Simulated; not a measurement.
# TiC (Fm-3m): in-plane stress against strain, fitted and tested on a withheld row

The database entry behind the starting cell differs from later determinations by our own check (0.1 to 0.3 % short, probably kX units), so it need not match the best structure at ambient conditions.

System: TiC (Fm-3m), 1 C and 1 Ti in the cell. From the study “TiC (Fm-3m) under biaxial strain in the (001) plane”.

Method: DFT LDA, scalar-relativistic, plane waves, PAW; PAW set soft_1. Settings shared by all rows: cutoff 420 eV. The PAW files were made for PBE; the program adapts parts of them to the functional of the run, but their partial waves stay those of PBE, an approximation that was not tested in this session. Only the zone centre was solved, so an instability at another wavevector cannot show here.

Stress is positive in compression; energies are extrapolated to zero smearing, and E0 is that at rest; the edges not held and the atoms are relaxed in each cell; all runs use 16×16×16 k points and Methfessel-Paxton smearing of 0.2 eV.

Computed values, one withheld:

```tsv
strain (%)	in-plane stress (GPa)
-4	33.30
-3	23.53
-2	14.78
-1	6.96
0	-0.01
1	-6.22
2	-11.78
3	-16.74
4	?
```

Q: Fit the rows given and predict the in-plane stress at strain = 4 %.

**Law.** Hooke's law makes the stress proportional to the strain at first, and higher-order elasticity bends the line, so a cubic is fitted; stress is positive in compression. In symbols, σ = c0 + c1 x + c2 x² + c3 x³, x in %, with in-plane stress in GPa.

**Fit.** Least squares on 8 rows gives c0 = -0.0099351, c1 = -6.5796, c2 = 0.37819 and c3 = -0.014697.

```tsv
strain (%)	computed	fit	computed − fit
-4	33.30	33.300	0.000
-3	23.53	23.529	0.001
-2	14.78	14.780	0.000
-1	6.96	6.963	-0.003
0	-0.01	-0.010	0.000
1	-6.22	-6.226	0.006
2	-11.78	-11.774	-0.006
3	-16.74	-16.742	0.002
```

The slope at zero strain gives a biaxial modulus of −100 c1 = 658 GPa in the (001) plane.

**Prediction.** At strain = 4 % the law predicts -21.218 GPa. The computed value is -21.14 GPa, 0.078 above the prediction (0.4 % of it). The row lies beyond the fitted rows, so this is an extrapolation. The miss is 24 times the rms residual of the fit, 0.003.

Wall times in the study that this comes from, which may hold more runs than are used here (LDA, TiC, 2 atoms, cutoff 420 eV), all on 4 threads of Arm Neoverse V1, shared host:

| run | k-mesh | runs | wall time |
| --- | --- | --- | --- |
| cell relaxation | 8×8×8 | 1 | 1.2 s |
| cell relaxation | 16×16×16 | 10 | 1.7 to 9.8 s each |
| DFPT phonons | 16×16×16 | 9 | 6.8 to 18 s each |

[Logs are printed without paths, hosts, clocks, repeated set-up lines and the standing remarks that a program may print on its own settings, such as how far it seeks lower states.]

[Hosts, paths, dates, database ids (printed as entryN), source tags and the programs' standing remarks are cut or masked in the printed files.]
